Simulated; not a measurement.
## Lattice dynamics of YS (Fm-3m)

The structure is cubic, space group Fm-3m (No. 225). The conventional cell has a = 5.459 Å, b = 5.459 Å, c = 5.459 Å, α = 90.00°, β = 90.00°, γ = 90.00°. Nearest to Y lie 6 S at 2.73 Å. S has 6 Y at 2.73 Å nearest. Farther neighbours and most contacts between anions are not listed.

```xyz
2
Lattice="0.0000 2.7297 2.7297 2.7297 0.0000 2.7297 2.7297 2.7297 0.0000" Properties=species:S:1:pos:R:3 pbc="T T T"
Y     2.7297    2.7297    2.7297
S     0.0000    0.0000    0.0000
```

```yaml
method: DFT PBEsol, scalar-relativistic, plane waves, norm-conserving pseudopotentials
program: unnamed code
settings_of_one_run: cutoff 979.61 eV, 16×16×16 k-mesh, Methfessel-Paxton occupations, smearing width 0.2 eV
cost: 4 runs, 1.7 min in all on 4 threads of Arm Neoverse V1, shared host (the runs of this entry)
notes: With no gap, or one that is small against the smearing, the frequencies hang on the k mesh and the smearing, most of all near Kohn anomalies. The phonon runs are without spin polarisation, although the cell has an odd electron count. These are harmonic frequencies at zero temperature: anharmonic shifts, linewidths and thermal expansion are left out.
space_group_after_relaxation_within_0p01_a: Fm-3m
volume_per_atom: 20.3 Å³
electronic_character: no gap on this mesh
highest_optical_mode_at_the_zone_centre_no_lo_to_term: 299 cm⁻¹
lowest_optical_zone_centre_mode: 299 cm⁻¹
imaginary_modes_at_gamma_the_only_wavevector_solved: none
```

The structure is stable against zone-centre distortions, since no mode there is imaginary; runs at other wavevectors are not part of this account. The optical modes at Γ form one degenerate level at 299 cm⁻¹.

[Logs are printed without paths, hosts, clocks, repeated set-up lines and the standing remarks that a program may print on its own settings, such as how far it seeks lower states.]

[Hosts, paths, dates, database ids (printed as entryN), source tags and the programs' standing remarks are cut or masked in the printed files.]
